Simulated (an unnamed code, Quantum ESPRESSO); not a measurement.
# AgI (F-43m): Raman and infrared activity, part 3 of 3

Wanted: vibrational spectra of AgI (F-43m) from linear and non-linear response.

Quantum ESPRESSO 8.0 development, patched; DFT LDA, scalar-relativistic, plane waves, PseudoDojo norm-conserving pseudopotentials.

So far, highest optical zone-centre mode (no LO-TO term) (cm⁻¹): step 7 (modes with the sum rule) 119; step 8 (without ASR) 119. The relaxed cell has a = 6.348 Å (conventional setting).

The database entry behind the starting cell differs from later determinations by our own check (about 0.3 % short), so it need not match the best structure at ambient conditions.

## (9) Sum rules set otherwise (asr crystal)

The rule can be imposed in more than one way; the choices should agree where the raw error is small.

File dynmat.in:

```
&input
   fildyn = 'g.dyn'
   asr = 'crystal'
   fileig = 'dynmat.eig'
   lperm = .true.
/
```

Started as:

```sh
dynmat.x -in dynmat.in > dynmat.out
```

The program printed:

```text
[banner, memory and clock lines left out]
Program DYNMAT v.8.0dev

     Reading Dynamical Matrix from file g.dyn
     ...Force constants read
     ...epsilon and Z* read
     ...Raman cross sections read
     Acoustic Sum Rule: || Z*(ASR) - Z*(orig)|| =    8.011652E-02
     Acoustic Sum Rule: ||dyn(ASR) - dyn(orig)||=    5.070563E-05
     A direction for q was not specified:TO-LO splitting will be absent

     Polarizability (A^3 units)
     multiply by 0.340284 for Clausius-Mossotti correction (not under assume_isolated = 'mt')
        29.599530   -0.000000    0.000000
         0.000000   29.599530   -0.000000
         0.000000   -0.000000   29.599530

     IR activities are in (D/A)^2/amu units
     Raman activities are in A^4/amu units
     multiply Raman by 0.013408 for Clausius-Mossotti correction (not under assume_isolated = 'mt')

# mode   [cm-1]    [THz]      IR          Raman   depol.fact
    1     -0.00   -0.0000    0.0000         0.0004    0.7500
    2     -0.00   -0.0000    0.0000         0.0004    0.7500
    3     -0.00   -0.0000    0.0000         0.0004    0.7500
    4    119.05    3.5689    0.6454        39.8638    0.7500
    5    119.05    3.5689    0.6454        39.8638    0.7500
    6    119.05    3.5689    0.6454        39.8638    0.7500

Electronic dielectric permittivity tensor (relative, adimensional)
         6.816161   -0.000000    0.000000
         0.000000    6.816161   -0.000000
         0.000000   -0.000000    6.816161

 ... with zone-center polar mode contributions
         8.334910    0.000000   -0.000000
         0.000000    8.334910    0.000000
        -0.000000    0.000000    8.334910
```

Numbers from this step:

- mean static dielectric constant: 8.335

Zone-centre frequencies as printed; negative means imaginary. Modes:

| mode | frequency (cm⁻¹) |
| --- | --- |
| 1 | 0 |
| 2 | 0 |
| 3 | 0 |
| 4 | 119 |
| 5 | 119 |
| 6 | 119 |

Against the first rule no mode moves by more than 0.1 cm⁻¹.

## (10) Modes along a direction of q (1 0 0)

A longitudinal polar mode sets up a macroscopic field that stiffens it; the term hangs on the direction from which q goes to zero.

File dynmat.in:

```
&input
   fildyn = 'g.dyn'
   asr = 'simple'
   fileig = 'dynmat.eig'
   q(1) = 1.0
   q(2) = 0.0
   q(3) = 0.0
/
```

Started as:

```sh
dynmat.x -in dynmat.in > dynmat.out
```

The program printed:

```text
[banner, memory and clock lines left out]
Program DYNMAT v.8.0dev

     Reading Dynamical Matrix from file g.dyn
     ...Force constants read
     ...epsilon and Z* read
     ...Raman cross sections read

     Polarizability (A^3 units)
     multiply by 0.340284 for Clausius-Mossotti correction (not under assume_isolated = 'mt')
        29.599530   -0.000000    0.000000
         0.000000   29.599530   -0.000000
         0.000000   -0.000000   29.599530

     IR activities are in (D/A)^2/amu units
     Raman activities are in A^4/amu units
     multiply Raman by 0.013408 for Clausius-Mossotti correction (not under assume_isolated = 'mt')

# mode   [cm-1]    [THz]      IR          Raman   depol.fact
    1     -0.00   -0.0000    0.0000         0.0004    0.7500
    2     -0.00   -0.0000    0.0000         0.0004    0.7500
    3      0.00    0.0000    0.0000         0.0004    0.7500
    4    119.04    3.5687    0.6454        39.8638    0.7500
    5    119.04    3.5687    0.6454        39.8638    0.7500
    6    131.63    3.9463    0.6454        39.8638    0.7500
```

Numbers from this step:

```
highest mode moved by the LO-TO term : 131.6 cm⁻¹
```

Zone-centre frequencies as printed; negative means imaginary. Modes:

```csv
mode,frequency (cm⁻¹)
1,0
2,0
3,0
4,119
5,119
6,131.6
```

The field moves one mode, from 119 to 132 cm⁻¹; the others stay.

## (11) A second program

The same cell goes through another code at the same cutoff. The files are of one family, but the unnamed code's library holds files of its own making for some heavy elements, so those for I may differ. Its k mesh is centred on Γ.

This step: DFT LDA, scalar-relativistic, plane waves, norm-conserving pseudopotentials of its library (PseudoDojo's, some remade) (unnamed code).

File input.yaml:

```yaml
crystal:
  lattice:
    - [-3.1740183056, 0.0, 3.1740183056]
    - [0.0, 3.1740183056, 3.1740183056]
    - [-3.1740183056, 3.1740183056, 0.0]
  atoms:
    - { symbol: Ag, position: [0.0, 0.0, 0.0] }
    - { symbol: I, position: [0.25, 0.25, 0.25] }
kpoints:
  mp_grid: { grid: [6, 6, 6] }
hamiltonian:
  xc: lda
  pseudopotentials: { kind: nc, accuracy: standard }
scf:
  occupations: { method: fixed }
output:
  eigenvalues: true
basis:
  ecutwfc: 1061.244
phonons:
  method: dfpt
  dielectric: true
  rigid_motions: translations
  raman: true
```

Started as:

```sh
dft run input.yaml --threads 4 --pin off --max-ram 8192MiB --backend cpu --events-out ev --progress --plain --runs-dir out
```

The program printed:

```text
Warning: basis.ecutwfc = 1061.244 eV is below the records' recommended 1170.089609 eV, and the density's cutoff is lower with it unless basis.ecutrho_ratio is high enough to keep the records' density cutoff: compare with a run at a higher cutoff
Engine: dft, aarch64-unknown-linux-gnu
Pseudopotentials: kind: nc
Pseudopotential: Ag, nc, valence charge 19, recommended cutoff 1170.089609 eV (normal), Ag.nc.paw (PseudoDojo's, or run here from an input of PseudoDojo's; its table is named by hamiltonian.pseudopotentials.accuracy)
Pseudopotential: I, nc, valence charge 7, recommended cutoff 952.398519 eV (normal), I.nc.paw (PseudoDojo's, or run here from an input of PseudoDojo's; its table is named by hamiltonian.pseudopotentials.accuracy)
Functional definition: SPW92
  exchange = slater_x
  correlation = pw_c
Crystal: 2 atoms, lattice volume = 63.953 Å³
Basis set: ecut = 1061.244 eV, 5029 PW (Γ), exchange–correlation on 96×96×96 points (8 copies of the dense FFT grid, shifted against one another)
Bands: 17, of which v1, the nominal top of the filled ones, is band 13 counted from 1 (12 counted from 0)
Symmetry: 24 space group operations
k-points: 46 of 216 (irreducible under 4 space group operations, time reversal used)
Non-local potential: Ag, projectors of the file, l = 0: 2, l = 1: 2, l = 2: 2
Non-local potential: I, projectors of the file, l = 0: 2, l = 1: 2, l = 2: 2, l = 3: 2
Initial density: superposition of atomic densities (chi_scale 0.1, normalization cell, long waves kept (reshape's long-wave potential 0.00 eV rms))
Initial wavefunctions: pseudopotential atomic-orbital guess
Functional: x = slater, c = lda
SCF iter   1: F=—  HF=-4572.027051 eV  |F-HF|=—  |Δ(HF+E_count)|=         —  Δρ=2.40e-2  dr2=4.49e-1  ethr=3.10e-3  ⟨swp⟩=5.9  Hψ=3612  notcnv=0  defer=80
preconditioner: auto → none  [insulator: Δε(μ)=1.047 eV  Ē_g=10.100 eV  n_scr=14 (ndim 8)  ℏωp=19.7 eV  f_vac=0.098  ε∞_Penn≈4.8]
SCF iter   2: F=—  HF=-4571.913804 eV  |F-HF|=—  |Δ(HF+E_count)|=   1.13e-1  Δρ=1.42e-2  dr2=1.19e-1  ethr=1.73e-3  ⟨swp⟩=3.7  Hψ=1864  notcnv=0  defer=84
SCF iter   3: F=—  HF=-4571.881643 eV  |F-HF|=—  |Δ(HF+E_count)|=   3.22e-2  Δρ=4.13e-3  dr2=6.69e-3  ethr=4.58e-4  ⟨swp⟩=2.7  Hψ=1363  notcnv=0  defer=86
SCF iter   4: F=—  HF=-4571.879791 eV  |F-HF|=—  |Δ(HF+E_count)|=   1.85e-3  Δρ=1.15e-3  dr2=4.08e-4  ethr=2.57e-5  ⟨swp⟩=2.0  Hψ=1761  notcnv=0  defer=86
SCF iter   5: F=—  HF=-4571.879728 eV  |F-HF|=—  |Δ(HF+E_count)|=   6.37e-5  Δρ=1.83e-4  dr2=5.82e-6  ethr=1.57e-6  ⟨swp⟩=2.9  Hψ=1378  notcnv=0  defer=86
SCF iter   6: F=—  HF=-4571.879731 eV  |F-HF|=—  |Δ(HF+E_count)|=   3.57e-6  Δρ=3.20e-5  dr2=2.00e-7  ethr=2.24e-8  ⟨swp⟩=2.5  Hψ=1378  notcnv=0  defer=53
SCF iter   7: F=—  HF=-4571.879587 eV  |F-HF|=—  |Δ(HF+E_count)|=   1.44e-4  Δρ=1.01e-5  dr2=1.86e-8  ethr=7.68e-10  ⟨swp⟩=2.7  Hψ=1391  notcnv=0  defer=1
SCF iter   8: F=-4571.879587 eV  HF=-4571.879587 eV  |F-HF|=0.00e0  |Δ(HF+E_count)|=   8.88e-9  Δρ=2.92e-7  dr2=1.31e-11  ethr=1.00e-12  ⟨swp⟩=9.8  Hψ=6412  notcnv=0
SCF 1 converged in 8 iterations: F = -4571.879587 eV  dr2 = 1.31e-11
NSCF: frozen V_eff on 3 k-points
DFPT response loops at Γ: preconditioner auto → none (the input reference at scf.mixing.eps_inf says where Resta's filter doesn't serve); β = 0.50; Broyden in place of MSR1
── the response to a field inside a basis, on 8×8×8 k-points: an SCF that follows is theirs, and a resumed run solves both again ──
Bands: 14, of which v1, the nominal top of the filled ones, is band 13 counted from 1 (12 counted from 0)
k-points: 60
Initial density: handed on by an earlier stage of this run
Initial wavefunctions: pseudopotential atomic-orbital guess (no wavefunctions were taken with the density)
Eigensolver: Dense (60 Hₖ)
SCF iter   1: F=—  HF=-4571.877975 eV  |F-HF|=—  |Δ(HF+E_count)|=         —  Δρ=2.16e-4  dr2=7.05e-6  ethr=1.00e-1
preconditioner: auto → none  [insulator: Δε(μ)=1.088 eV  Ē_g=7.770 eV  n_scr=14 (ndim 8)  ℏωp=19.7 eV  f_vac=0.120  ε∞_Penn≈7.4]
SCF iter   2: F=—  HF=-4571.877974 eV  |F-HF|=—  |Δ(HF+E_count)|=   1.27e-6  Δρ=9.72e-5  dr2=8.29e-7  ethr=2.71e-8
SCF iter   3: F=—  HF=-4571.877974 eV  |F-HF|=—  |Δ(HF+E_count)|=   1.36e-7  Δρ=4.15e-5  dr2=3.02e-7  ethr=3.19e-9
SCF iter   4: F=—  HF=-4571.877974 eV  |F-HF|=—  |Δ(HF+E_count)|=   4.15e-8  Δρ=1.50e-5  dr2=1.78e-8  ethr=1.16e-9
SCF iter   5: F=—  HF=-4571.877974 eV  |F-HF|=—  |Δ(HF+E_count)|=   6.47e-9  Δρ=2.78e-6  dr2=4.80e-10  ethr=6.86e-11
SCF iter   6: F=-4571.877974 eV  HF=-4571.877974 eV  |F-HF|=9.09e-13  |Δ(HF+E_count)|=  3.93e-10  Δρ=1.54e-7  dr2=2.48e-12  ethr=1.85e-12
SCF 1 converged in 6 iterations: F = -4571.877974 eV  dr2 = 2.48e-12
DFPT response loops at Γ: mixed as the last ones told, above
DFPT response loops at Γ: mixed as the last ones told, above
WARN: field response: ε∞ stands inside a basis, on 8×8×8 points; the force constants stand on the 6×6×6 k-mesh, whose period is 11.12 times the interband length at k = (0.0000, 0.0000, 0.0000), direct gap 1.053 eV, under 14: take them and everything formed from them as unconverged, and compare with a denser kpoints.mp_grid
SCF converged after 8 iterations
Free energy (F): -4571.879587 eV
Harris-Foulkes:  -4571.879587 eV  (|F-HF|=0.00e0)
Internal energy: -4571.879587 eV  (E = F + TS)
E sigma→0 (E₀):  -4571.879587 eV
Fermi energy:    6.283642 eV
--- Per-component energies (eV) ---
  E_band       = -421.468759
  E_kinetic    = 1530.567482
  E_local      = -4640.181561  (includes V_loc(G=0)·N_el)
  E_nonlocal   = -8.877838
  E_hartree    = 1655.844596
  E_xc         = -735.268392
  E_vxc        = -614.666063  (∫ρ·V_xc dr)
  E_ewald      = -2373.963874
  E_smearing   = -0.000000  (= −TS)
  E_closure    = 0.000000  (closes the sum)
  Σ components = -4571.879587   (vs F -4571.879587, Δ=0.00e0)
--- Band table (eV; the first three rows and the last of 46) ---
  k-point 0: bands = [... 9 lower, 2.8572, 6.2836, 6.2836, 6.2836, 7.3371, 11.8218, 11.8218, 11.8218]
  k-point 1: bands = [... 9 lower, 2.8505, 5.0969, 6.0656, 6.0656, 8.3141, 11.5648, 12.1287, 12.1287]
  k-point 2: bands = [... 9 lower, 2.8650, 3.6917, 5.6532, 5.6532, 8.7975, 12.3864, 12.3864, 12.4444]
  k-point 45: bands = [... 9 lower, 2.9879, 3.3601, 4.2354, 4.2354, 9.5118, 9.9464, 14.7760, 16.0077]
--- Phonons (Γ-DFPT): 2 representative perturbations + reference, on 46 of 216 k-points (Σ response iterations 6) ---
  k mesh reduced under 4 symmetry operations, with k and −k counted as one. Each operation leaves every solved perturbation unchanged. A smaller set is not considered because the run solves the response to a homogeneous field
  ASR residual: 1.359e-4 → 0.000e0 eV/Å²; symmetrization residual: 4.320e-6 eV/Å²
  ASR residual per site (eV/Å²): 8.00e-5 1.36e-4
  Γ frequencies (cm⁻¹): 0.00 0.00 0.00 116.48 116.48 116.48
  ε∞ (high-frequency dielectric tensor):
        5.929003     0.000000     0.000000
        0.000000     5.929003    -0.000000
        0.000000    -0.000000     5.929003
  ε⁰ (static dielectric tensor: ions relaxed, cell fixed):
        7.286354    -0.000000     0.000000
       -0.000000     7.286354     0.000000
        0.000000     0.000000     7.286354
  ε⁰ − ε∞ (ionic part):
        1.357351    -0.000000     0.000000
       -0.000000     1.357351     0.000000
        0.000000     0.000000     1.357351
  softest optical mode at Γ: 116.48 cm⁻¹; the repairs (sum rule, projections) moved no ω² at Γ by more than (0.60 cm⁻¹)²
  Born effective charges Z* (e; rows j = field, columns β = displacement):
    site 0:
         1.18135   -0.00000    0.00000
        -0.00000    1.18135   -0.00000
         0.00000    0.00000    1.18135
    site 1:
        -1.18135    0.00000   -0.00000
         0.00000   -1.18135    0.00000
        -0.00000   -0.00000   -1.18135
  Z* charge neutrality: 1.050e-3 e pre-enforcement
  solved inside a basis spanned on kpoints, on 8×8×8 k-points transformed towards the longest dipole: ε∞ is read to err by 1.6e-2, Z* by 2.1e-2 e (field_mesh: kpoints solves on kpoints); Z* is corrected for what the basis lacks
  Raman tensors (in the event stream and the table raman_tensors.tsv): an entry may err by 6.0e-3 Å², one of the second-order susceptibility by 1.1e-2 pm/V (basis, points and sum rule); their sum over the sites missed zero by 3.134e-4 Å² ahead of its enforcement
  optical modes at Γ without the LO–TO term, one row a degenerate level:
      ω (cm⁻¹)  modes    IR ((D/Å)²/amu)  static Raman (Å⁴/amu)  depolarisation
        116.48      3             1.6566               113.5752           0.750
  optical modes at Γ + LO–TO along q̂ = [1.0000, 0.0000, 0.0000]:
      ω (cm⁻¹)  modes    IR ((D/Å)²/amu)  static Raman (Å⁴/amu)  depolarisation
        116.48      2             1.1044                75.7168           0.750
        129.13      1             0.5522                37.2864           0.750
  optical modes at Γ + LO–TO along q̂ = [0.0000, 1.0000, 0.0000]:
      ω (cm⁻¹)  modes    IR ((D/Å)²/amu)  static Raman (Å⁴/amu)  depolarisation
        116.48      2             1.1044                75.7168           0.750
        129.13      1             0.5522                37.2864           0.750
  optical modes at Γ + LO–TO along q̂ = [0.0000, 0.0000, 1.0000]:
      ω (cm⁻¹)  modes    IR ((D/Å)²/amu)  static Raman (Å⁴/amu)  depolarisation
        116.48      2             1.1044                75.7168           0.750
        129.13      1             0.5522                37.2864           0.750
```

It took 1.9 min on 4 threads; peak memory 1.6 GiB.

Numbers from this step:

| Item | Value |
| --- | --- |
| gap on the k-mesh | 1.053 eV |
| sum-rule residual before enforcement | 1.36e-4 eV/Å² |
| miss of the charge sum rule | 0.001050 e |
| estimated error of the dielectric tensor | 0.01604 |
| estimated error of the Born charges | 0.02071 e |
| highest optical zone-centre mode (no LO-TO term) | 116.5 cm⁻¹ |
| lowest optical zone-centre mode | 116.5 cm⁻¹ |
| mean high-frequency dielectric constant | 5.929 |
| largest Born charge in size (third of the trace) | 1.181 e |
| mean static dielectric constant | 7.286 |
| highest mode moved by the LO-TO term | 129.1 cm⁻¹ |

Transverse modes. Lines of the infrared spectrum (strongest = 100):

```csv
position (cm⁻¹),label,"IR intensity ((D/Å)²/amu), degenerate modes summed, relative"
116,T2,100
```

Activity x (w_L - w)^4 (n + 1)/w, 532 nm, 300 K. Raman lines, with heights relative to the strongest:

```
position (cm⁻¹)  label  Stokes intensity, strongest 100
            116     T2                              100
```

The log warns that the force constants on this k mesh are to be taken as unconverged.

## (12) The two compared: QE PseudoDojo and the unnamed code, library NC

Worked out from the results:

* root-mean-square difference: 2.56 cm⁻¹
* largest difference: 2.56 cm⁻¹

Frequencies side by side, by row:

```
q (reciprocal lattice)  mode  QE PseudoDojo (cm⁻¹)  unnamed, library NC (cm⁻¹)
                 0 0 0     1                     0                          0
                 0 0 0     2                     0                          0
                 0 0 0     3                     0                          0
                 0 0 0     4                   119                      116.5
                 0 0 0     5                   119                      116.5
                 0 0 0     6                   119                      116.5
```

The two runs side by side. Further quantities:

```
                                                                               quantity  QE PseudoDojo  unnamed, library NC
                                                                                mean ε∞          6.816               5.929
largest Born charge in size (e; the first before, the second after the charge sum rule)           1.31               1.181
                                                       summed IR intensity ((D/Å)²/amu)          1.936               1.657
                                                         summed Raman activity (Å⁴/amu)          119.6               113.6
```

At the zone centre the largest difference (acoustic modes at Γ apart) is 2 % of the highest mode; ε∞ differs by 15 %.

## (13) Outcome

* space group after relaxation: F-43m
* volume per atom: 32.0 Å³
* gap on the k-mesh: 1.05 eV
* highest optical zone-centre mode (no LO-TO term): 119.0 cm⁻¹
* highest mode moved by the LO-TO term (probably not converged in the k mesh): 131.6 cm⁻¹
* mean high-frequency dielectric constant (probably not converged in the k mesh): 6.82
* largest Born charge in size (third of the trace) (probably not converged in the k mesh): 1.31 e
* mean static dielectric constant (probably not converged in the k mesh): 8.34
* imaginary optical modes at the zone centre (no q mesh in this session): none
* largest difference from the unnamed code, library NC: 2.56 cm⁻¹

What this shows: The largest Raman activity of AgI (F-43m) lies at 119 cm⁻¹ and the strongest infrared line at 119 cm⁻¹ (transverse modes). At the LDA level the optical modes of AgI (F-43m) at the zone centre (no LO-TO term) lie at 119 cm⁻¹. Along the directions run, the highest mode that the macroscopic field moves lies at 132 cm⁻¹. Lattice motion raises the mean dielectric constant from 6.816 to 8.335. The Born charges miss their sum rule by 0.065 e, a sign that the k mesh or the cutoff is short for the field response. The Raman intensities rest on static tensors of the transverse modes; green light lies near or above this gap, where resonance changes them. ε∞, the Born charges and what follows from them are probably not converged in the k mesh. The Lyddane-Sachs-Teller relation holds: (ωLO/ωTO)² is 1.22 and ε₀/ε∞ is 1.22. QE PseudoDojo and the unnamed code, library NC differ by 2.6 cm⁻¹ in the root mean square and by 2.6 cm⁻¹ at most, 2.2 % of the highest mode compared (acoustic modes at Γ left out). The mean ε∞ is 6.816 against 5.929: the first is summed on the ground state's k mesh, while the unnamed code refines the mesh of its field response, and the potentials differ. These are harmonic frequencies at zero temperature: anharmonic shifts and linewidths and thermal expansion are left out. Spin-orbit coupling is left out, which can matter for the heavy elements here. The relaxation ran at 78 Ry, under the 86 Ry recommended for these files; the stress of so short a basis can leave the cell about one per cent too small. The unnamed code warns that the cutoff lies 9 % under the one recommended for these files; agreement at one cutoff is not convergence. The unnamed code's log warns that force constants on this k mesh are to be taken as unconverged, an error that the frequencies of both programs share. The build is a development version in which the Raman tensors of release 7.5 are mended; dynmat.x leaves out the electro-optic term of LO lines.

[Host names and launcher messages were left out of these logs when they were recorded.]

[Logs are printed without paths, hosts, clocks, repeated set-up lines and the standing remarks that a program may print on its own settings, such as how far it seeks lower states.]

[Hosts, paths, dates, database ids (printed as entryN), source tags and the programs' standing remarks are cut or masked in the printed files.]
